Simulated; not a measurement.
**NiSb (Breithauptite): parallel and opposed starts**

Aim: find out whether NiSb (Breithauptite) carries moments, and which collinear order costs least.

Main program and level: unnamed code; PBEsol; plane-wave spin-polarised DFT, collinear, default PAW files, self-consistent single point.

The database entry behind the starting cell differs from later determinations by our own check (c about 0.3 % short), so it need not match the best structure at ambient conditions.

### 1. The structure

Symmetry: P6_3/mmc, No. 194, hexagonal system. The conventional cell has a = 3.928 Å, b = 3.928 Å, c = 5.120 Å, α = 90.00°, β = 90.00°, γ = 120.00°. Ni has 2 Ni at 2.56 Å and 6 Sb at 2.60 Å nearest. Nearest to Sb lie 6 Ni at 2.60 Å. Farther neighbours are not listed.

Coordinates:

```cif
data_structure
_symmetry_space_group_name_H-M 'P 1'
_symmetry_Int_Tables_number 1
_cell_length_a 3.9280
_cell_length_b 3.9280
_cell_length_c 5.1200
_cell_angle_alpha 90.000
_cell_angle_beta 90.000
_cell_angle_gamma 120.000
_cell_volume 68.41
loop_
_atom_site_label
_atom_site_type_symbol
_atom_site_fract_x
_atom_site_fract_y
_atom_site_fract_z
_atom_site_occupancy
Ni1 Ni 0.00000 0.00000 0.00000 1
Ni2 Ni 0.00000 0.00000 0.50000 1
Sb3 Sb 0.33333 0.66667 0.25000 1
Sb4 Sb 0.66667 0.33333 0.75000 1
```

### 2. Run 1 (ferro ++)

The first start has every moment pointing the same way.

Input file input.yaml:

```yaml
crystal:
  lattice:
    - [3.928, 0.0, 0.0]
    - [-1.964, 3.4017477861, 0.0]
    - [0.0, 0.0, 5.12]
  atoms:
    - { symbol: Ni, position: [0.0, 0.0, 0.0], spin: 1.0 }
    - { symbol: Ni, position: [0.0, 0.0, 0.5], spin: 1.0 }
    - { symbol: Sb, position: [0.3333333333, 0.6666666667, 0.25] }
    - { symbol: Sb, position: [0.6666666667, 0.3333333333, 0.75] }
magnetization:
  spin_polarized: true
kpoints:
  mp_grid: { grid: [10, 10, 8] }
hamiltonian:
  xc: pbesol
scf:
  occupations: { method: fermi_dirac, width: 0.1 }
  lower_state_search: "off"
checkpoint:
  write: ground.run
  compress: false
  write_wavefunctions: false
  write_every: 100000
```

Run with:

```
dft run input.yaml --threads 2 --pin off --max-ram 5120MiB --backend cpu --events-out ev --progress --plain --runs-dir out
```

Numbers of over 12 decimals in the logs are rounded to 6 here.

What it wrote:

```text
Engine: dft, aarch64-unknown-linux-gnu
Pseudopotentials: kind: paw
Pseudopotential: Ni, paw, valence charge 18, recommended cutoff 420 eV (normal), Ni.paw
Pseudopotential: Sb, paw, valence charge 15, recommended cutoff 420 eV (normal), Sb.paw
Functional definition: PBEsol
  exchange = pbesol_x
  correlation = pbesol_c
Crystal: 4 atoms, lattice volume = 68.414 Å³
Basis set: ecut = 420 eV, 1385 PW (Γ)
Bands: 41, of which v1, the nominal top of the filled ones, is band 33 counted from 1 (32 counted from 0)
Symmetry: 24 space group operations
Space group: P63/mmc (ITA 194), of the structure as read, at distance tolerance 4.1e-5 Å
Magnetic group: BNS 194.263 (UNI 1493), of the structure as read, at distance tolerance 4.1e-5 Å
k-points: 70 of 800
Non-local potential: Ni, projectors of the file, l = 0: 3, l = 1: 2, l = 2: 3, l = 3: 1
Non-local potential: Sb, projectors of the file, l = 0: 2, l = 1: 2, l = 2: 2, l = 3: 2
PAW form: soft (Blöchl's): semilocal exchange-correlation on the pseudo side does not see the compensation charge
PAW frozen core: Ni, regenerated for the run's functional, and the local potential with it (the file was generated under x = pbe(κ = 0.804, μ = 0.219515), c = pbe(β = 0.066725))
PAW frozen core: Sb, regenerated for the run's functional, and the local potential with it (the file was generated under x = pbe(κ = 0.804, μ = 0.219515), c = pbe(β = 0.066725))
PAW one-centre angular grid: Ni, 590 points (default); XC on 64 Gauss nodes
PAW one-centre angular grid: Sb, 590 points (default); XC on 64 Gauss nodes
Initial density: superposition of atomic densities (chi_scale 0.1, normalization cell)
Starting moments: Σ|m| = 2 μB on 2 of 4 sites
Initial wavefunctions: pseudopotential atomic-orbital guess
Functional: x = pbesol(κ = 0.804, μ = 0.123457), c = pbesol(β = 0.046)
SCF iter   1: F=—  HF=-24429.802859 eV  |F-HF|=—  |Δ(HF+E_count)|=         —  Δρ=1.44e-1 (↑2.53e-2 ↓1.44e-1)  dr2=1.79e1  dr2_m=2.57e0  M=0.228 μB ∫|m|=0.366 μB  β_m=0.30  ethr=3.10e-3  ⟨swp⟩=7.2  Hψ=22907  notcnv=0  defer=15
preconditioner: auto → Kerker (q_TF=auto, 2.712 Å⁻¹)  [metal: Δε(μ)=0.031 eV  Ē_g=18.583 eV  σ=0.100 eV  W_gap=0.08  n_scr=22 (ndim 8)  ℏωp=31.7 eV  f_vac=0.000  D(μ)=1.50/eV (n_scr^D=8)]
spin=Collinear: Kerker preconditioning applied to the charge; magnetization (m = ρ↑ − ρ↓) channel mixes plain (no charge-response kernel on spin).
SCF iter   2: F=—  HF=-24428.068992 eV  |F-HF|=—  |Δ(HF+E_count)|=    1.73e0  Δρ=5.72e-2 (↑5.72e-2 ↓3.20e-2)  dr2=1.38e0  dr2_m=9.50e-1  M=0.355 μB ∫|m|=0.505 μB  β_m=0.30  ethr=3.10e-3  ⟨swp⟩=3.0  Hψ=12906  notcnv=0  defer=220
SCF iter   3: F=—  HF=-24427.759196 eV  |F-HF|=—  |Δ(HF+E_count)|=   3.10e-1  Δρ=4.66e-2 (↑2.56e-2 ↓4.66e-2)  dr2=1.77e0  dr2_m=6.90e-1  M=0.232 μB ∫|m|=0.373 μB  β_m=0.30  ethr=2.10e-3  ⟨swp⟩=2.1  Hψ=9315  notcnv=0  defer=197
SCF iter   4: F=—  HF=-24427.432061 eV  |F-HF|=—  |Δ(HF+E_count)|=   3.27e-1  Δρ=4.57e-2 (↑4.57e-2 ↓9.75e-3)  dr2=1.55e0  dr2_m=2.34e-1  M=0.350 μB ∫|m|=0.451 μB  β_m=0.30  ethr=2.10e-3  ⟨swp⟩=3.2  Hψ=9395  notcnv=0  defer=197
SCF iter   5: F=—  HF=-24427.344242 eV  |F-HF|=—  |Δ(HF+E_count)|=   8.78e-2  Δρ=2.36e-2 (↑2.36e-2 ↓1.37e-2)  dr2=6.43e-2  dr2_m=2.14e-1  M=0.239 μB ∫|m|=0.342 μB  β_m=0.30  ethr=2.10e-3  ⟨swp⟩=2.1  Hψ=7715  notcnv=0  defer=173
SCF iter   6: F=—  HF=-24427.362188 eV  |F-HF|=—  |Δ(HF+E_count)|=   1.79e-2  Δρ=2.01e-2 (↑2.01e-2 ↓9.79e-3)  dr2=8.09e-2  dr2_m=1.38e-1  M=0.206 μB ∫|m|=0.298 μB  β_m=0.30  ethr=9.74e-5  ⟨swp⟩=2.6  Hψ=10100  notcnv=0  defer=173
Mixer restart at iter 6: flushing history
spin-set hold released at iteration 6 (site moments contracting): the magnetisation degrees of freedom join the quasi-Newton model from the next iteration; the mixer history was flushed
SCF iter   7: F=—  HF=-24427.363408 eV  |F-HF|=—  |Δ(HF+E_count)|=   1.22e-3  Δρ=1.56e-2 (↑1.05e-2 ↓1.56e-2)  dr2=8.89e-3  dr2_m=1.05e-1  M=0.157 μB ∫|m|=0.241 μB  β_m=0.60  ethr=9.74e-5  ⟨swp⟩=2.0  Hψ=7655  notcnv=0  defer=173
SCF iter   8: F=—  HF=-24427.377246 eV  |F-HF|=—  |Δ(HF+E_count)|=   1.38e-2  Δρ=1.20e-2 (↑1.20e-2 ↓4.48e-3)  dr2=3.23e-2  dr2_m=4.19e-2  M=0.109 μB ∫|m|=0.171 μB  β_m=0.71  ethr=1.35e-5  ⟨swp⟩=2.0  Hψ=11657  notcnv=0  defer=178
SCF iter   9: F=—  HF=-24427.384595 eV  |F-HF|=—  |Δ(HF+E_count)|=   7.35e-3  Δρ=4.66e-3 (↑2.04e-3 ↓4.66e-3)  dr2=2.22e-2  dr2_m=1.11e-3  M=0.015 μB ∫|m|=0.032 μB  β_m=0.73  ethr=1.35e-5  ⟨swp⟩=2.0  Hψ=9502  notcnv=0  defer=178
SCF iter  10: F=—  HF=-24427.382241 eV  |F-HF|=—  |Δ(HF+E_count)|=   2.35e-3  Δρ=6.59e-4 (↑6.59e-4 ↓3.84e-4)  dr2=3.14e-5  dr2_m=1.67e-4  M=0.006 μB ∫|m|=0.013 μB  β_m=0.87  ethr=1.35e-5  ⟨swp⟩=2.0  Hψ=7275  notcnv=0  defer=176
SCF iter  11: F=—  HF=-24427.382362 eV  |F-HF|=—  |Δ(HF+E_count)|=   1.21e-4  Δρ=3.37e-4 (↑3.29e-4 ↓3.37e-4)  dr2=1.89e-4  dr2_m=4.73e-7  M=-0.000 μB ∫|m|=0.001 μB  β_m=0.93  ethr=4.77e-8  ⟨swp⟩=2.2  Hψ=9390  notcnv=0  defer=176
SCF iter  12: F=—  HF=-24427.382344 eV  |F-HF|=—  |Δ(HF+E_count)|=   1.78e-5  Δρ=3.50e-5 (↑3.50e-5 ↓1.27e-5)  dr2=8.68e-7  dr2_m=2.24e-7  M=-0.000 μB ∫|m|=0.000 μB  β_m=0.88  ethr=4.77e-8  ⟨swp⟩=2.5  Hψ=9970  notcnv=0  defer=176
SCF iter  13: F=—  HF=-24427.382344 eV  |F-HF|=—  |Δ(HF+E_count)|=   4.85e-8  Δρ=1.51e-5 (↑1.51e-5 ↓1.36e-5)  dr2=5.46e-7  dr2_m=3.27e-9  M=-0.000 μB ∫|m|=0.000 μB  β_m=0.94  ethr=1.32e-9  ⟨swp⟩=2.9  Hψ=9445  notcnv=0  defer=176
iter 14 did not close the SCF: its close was put off for a magnetic moment that had not settled (scf_convergence_deferred on its scf_iter line)
SCF iter  14: F=-24427.382344 eV  HF=-24427.382344 eV  |F-HF|=4.77e-10  |Δ(HF+E_count)|=   3.96e-8  Δρ=2.45e-6 (↑1.53e-6 ↓2.45e-6)  dr2=9.72e-9  dr2_m=9.65e-10  M=-0.000 μB ∫|m|=0.000 μB  β_m=0.97  ethr=1.52e-10  ⟨swp⟩=1.7  Hψ=13106  notcnv=0
SCF iter  15: F=-24427.382344 eV  HF=-24427.382344 eV  |F-HF|=2.91e-10  |Δ(HF+E_count)|=   1.13e-9  Δρ=7.61e-7 (↑3.79e-7 ↓7.61e-7)  dr2=6.00e-10  dr2_m=4.62e-11  M=0.000 μB ∫|m|=0.000 μB  ethr=1.47e-11  ⟨swp⟩=1.2  Hψ=14228  notcnv=0
WARN: the starting moments were not kept: the SCF closed with an absolute magnetisation of 8.7e-6 μB, where they sum to 2 μB in size (2 sites). That is at most 0.1 of that sum. Measured as dr2_m measures the in/out step, that magnetisation stands 2.9e-11 eV from none, at or under the dr2_threshold of 1.0e-7 eV: it is no larger than a step whose dr2_m would equal this threshold. The system may hold no moment; this SCF [...]
SCF 1 converged in 15 iterations: F = -24427.382344 eV  dr2 = 6.00e-10
  greatest PAW one-centre occupation: 1.001 electrons in one spin orbital (limit 2), on the Ni atom at site 0 (counted from 0), in its partial waves of l = 1
SCF converged after 15 iterations
Magnetization: 0.0000 μB (33.0000 up, 33.0000 down)
Absolute magnetization: 0.0000 μB (∫|ρ↑−ρ↓|, with the PAW one-centre terms)
Spin contamination: 0.0000 ħ² per cell (⟨S²⟩ above its minimum at these occupations)
Per-site moments (μB) at R_I (Å): [(-1.2794172151528084e-6, 1.056), (-1.2794172150717537e-6, 1.056), (2.915911549073887e-7, 1.074201), (2.9159115489721773e-7, 1.074201)]
Free energy (F): -24427.382344 eV
Harris-Foulkes:  -24427.382344 eV  (|F-HF|=2.91e-10)
Internal energy: -24427.314336 eV  (E = F + TS)
E sigma→0 (E₀):  -24427.348340 eV
Entropy (-TS):   -0.068008 eV (-17.002 meV/atom)
Fermi energy:    15.148157 eV
--- Per-component energies (eV) ---
  E_band       = -867.999882
  E_kinetic    = 989.571502
  E_local      = -11075.816944  (includes V_loc(G=0)·N_el)
  E_nonlocal   = 2013.114376
  E_hartree    = 4838.842957
  E_xc         = -446.002060
  E_vxc        = -414.862194  (∫ρ·V_xc dr)
  E_paw        = -12201.673956  (= ΣΔE_a)
  E_vpaw       = -2057.694969  (= ΣTr[D̂ρ^β])
  E_aug_tail   = 0.000911  (compensation charges beyond the density's cutoff)
  E_ewald      = -8546.409412
  E_core_change = 1.058292  (= ΣΔE_core)
  E_smearing   = -0.068008  (= −TS)
  E_closure    = -0.000000  (closes the sum)
  Σ components = -24427.382344   (vs F -24427.382344, Δ=0.00e0)
```

It took 18 s on 2 threads of Arm Neoverse V1, shared host; peak memory 0.53 GiB.

In the SCF lines HF is the Harris–Foulkes energy and dr2 the Hartree energy of the density residual, in eV; the loop may stop once dr2 is under the threshold and the program's other checks hold. Hψ counts applications of the Hamiltonian.

The site moment vanishes on all atoms.

The run ends non-magnetic by the rule used here (no moment over 0.15 μB; the largest is 0.000).

### 3. Order 2, typed as antiferro q=(0,0,1/2) +−+−

Wavevectors q are in fractions of the reciprocal vectors of the first cell as typed.

Now an order with opposed moments, at the same cutoff and smearing.

The cell is doubled to 8 atoms to hold this order.

input.yaml, the sections that differ from step 2:

```yaml
crystal:
  lattice:
    - [3.928, 0.0, 0.0]
    - [-1.964, 3.4017477861, 0.0]
    - [0.0, 0.0, 10.24]
  atoms:
    - { symbol: Ni, position: [0.0, 0.0, 0.0], spin: 1.0 }
    - { symbol: Ni, position: [0.0, 0.0, 0.5], spin: -1.0 }
    - { symbol: Ni, position: [0.0, 0.0, 0.25], spin: 1.0 }
    - { symbol: Ni, position: [0.0, 0.0, 0.75], spin: -1.0 }
    - { symbol: Sb, position: [0.3333333333, 0.6666666667, 0.125] }
    - { symbol: Sb, position: [0.3333333333, 0.6666666667, 0.625] }
    - { symbol: Sb, position: [0.6666666667, 0.3333333333, 0.375] }
    - { symbol: Sb, position: [0.6666666667, 0.3333333333, 0.875] }
kpoints:
  mp_grid: { grid: [10, 10, 4] }
# magnetization, hamiltonian, scf, checkpoint: as in step 2
```

What it wrote:

```text
[...]
Crystal: 8 atoms, lattice volume = 136.828 Å³
Basis set: ecut = 420 eV, 2735 PW (Γ)
Bands: 82, of which v1, the nominal top of the filled ones, is band 66 counted from 1 (65 counted from 0)
Symmetry: 12 space group operations
[...]
k-points: 42 of 400 (time reversal used)
[...]
Starting moments: Σ|m| = 4 μB on 4 of 8 sites
Starting magnetic order: antiferromagnet; a translation exchanges its spin sublattices: spin-degenerate at every k-point
[...]
SCF iter   1: F=—  HF=-48859.617629 eV  |F-HF|=—  |Δ(HF+E_count)|=         —  Δρ=1.03e-1 (↑1.03e-1 ↓1.03e-1)  dr2=3.57e1  dr2_m=5.06e0  M=0.000 μB ∫|m|=0.715 μB  β_m=0.30  ethr=3.10e-3  ⟨swp⟩=5.1  Hψ=12347  notcnv=0  defer=107
[...]
SCF iter  16: F=-48854.764688 eV  HF=-48854.764688 eV  |F-HF|=4.51e-10  |Δ(HF+E_count)|=  1.46e-11  Δρ=3.37e-7 (↑3.37e-7 ↓3.37e-7)  dr2=4.63e-10  dr2_m=7.06e-12  M=0.000 μB ∫|m|=0.000 μB  ethr=1.87e-12  ⟨swp⟩=2.0  Hψ=7724  notcnv=0
[...]
SCF 1 converged in 16 iterations: F = -48854.764688 eV  dr2 = 4.63e-10
[...]
SCF converged after 16 iterations
Magnetization: 0.0000 μB (66.0000 up, 66.0000 down)
Absolute magnetization: 0.0000 μB (∫|ρ↑−ρ↓|, with the PAW one-centre terms)
[...]
Per-site moments (μB) at R_I (Å): [(-4.835837153486802e-7, 1.056), (4.835837153486802e-7, 1.056), (-4.83583715348681e-7, 1.056), (4.835837153486808e-7, 1.056), (5.7072060894427686e-8, 1.074201), (-5.707206089442773e-8, 1.074201), (0, 1.074201), (0, 1.074201)]
Free energy (F): -48854.764688 eV
[...]
Internal energy: -48854.628672 eV  (E = F + TS)
E sigma→0 (E₀):  -48854.696680 eV
Entropy (-TS):   -0.136016 eV (-17.002 meV/atom)
Fermi energy:    15.148159 eV
[...]
```

It took 46 s on 2 threads; peak memory 0.77 GiB.

The site moment vanishes on all atoms.

The run ends non-magnetic by the rule used here (no moment over 0.15 μB; the largest is 0.000).

### 4. Summary of results

```
lowest state found        : non-magnetic
starts that kept a moment : 0 of 2
```

**Reading.** None of the 2 starts keeps a moment, so these runs find no magnetism at this level; orders in larger cells may still exist. The runs' energies spread over under 0.001 meV an atom.

**Limits.** Only free energies at a smearing of 0.1 eV are compared; with states at the Fermi level the differences shift at zero width. Only 1 distinct collinear end states were compared; further patterns, canted and longer-period orders are not in the ranking. The cell is a database entry; whether it is the phase that this substance takes at low temperature was not checked, so the results belong to this structure alone. The program's own search for lower states was off in the run that this rests on.

[Logs and program files are shortened in this print: banners, set-up blocks, solver, clock and traceback lines can be left out without a mark of their own.]

[Logs are printed without paths, hosts, clocks, repeated set-up lines and the standing remarks that a program may print on its own settings, such as how far it seeks lower states.]

[Hosts, paths, dates, database ids (printed as entryN), source tags and the programs' standing remarks are cut or masked in the printed files.]

[Where a cell is said to come from a database of computed structures, the database is the Materials Project.]
